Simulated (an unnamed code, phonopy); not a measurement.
```
! title: How KF (Carobbiite, Fm-3m) expands on warming
! method: DFT PBE+D3(BJ), scalar-relativistic, plane waves, PAW
! program: the unnamed code and phonopy 4.10.0
! settings of one run: cutoff 487.2 eV, 8×8×8 k-mesh, fixed occupations, highest temperature 800 K, 4×4×4 q-mesh
! cost: 4 runs, 18 min in all on 4 threads of Arm Neoverse N1, shared host (the runs of this entry)
! notes: In doubt: the dispersion correction can have small steps in the geometry for these elements (unnamed code), which bears on fits and elastic values. The program’s warnings: thermal expansion settings. Between 298.15 and 800 K the bulk modulus falls by 57 % and the Grüneisen parameter grows; in this range the quasi-harmonic approximation, which lacks anharmonicity at fixed volume, tends to overshoot.
! settings of these figures: PBE+D3(BJ), 487.2 eV, k 8×8×8, q 4×4×4
! volume expansion coefficient at 298 K: 120.4 1e-6/K
! C_P at 298 K: 25.10 J/mol-atom/K
! entropy at 298 K: 34.70 J/mol-atom/K
! Grüneisen parameter at 298 K: 1.599
! volume at 298 K: 19.80 Å³/atom
! principal linear expansion coefficients at 298 K: 40.14, 40.14, 40.14 1e-6/K
CELL_PARAMETERS angstrom
0.00000 2.67331 2.67331
2.67331 0.00000 2.67331
2.67331 2.67331 0.00000
ATOMIC_POSITIONS crystal
K 0.00000 0.00000 0.00000
F 0.50000 0.50000 0.50000
```

[Logs are printed without paths, hosts, clocks, repeated set-up lines and the standing remarks that a program may print on its own settings, such as how far it seeks lower states.]

[Hosts, paths, dates, database ids (printed as entryN), source tags and the programs' standing remarks are cut or masked in the printed files.]

[A step with changed settings may run another functional than the one named; its input shows which.]
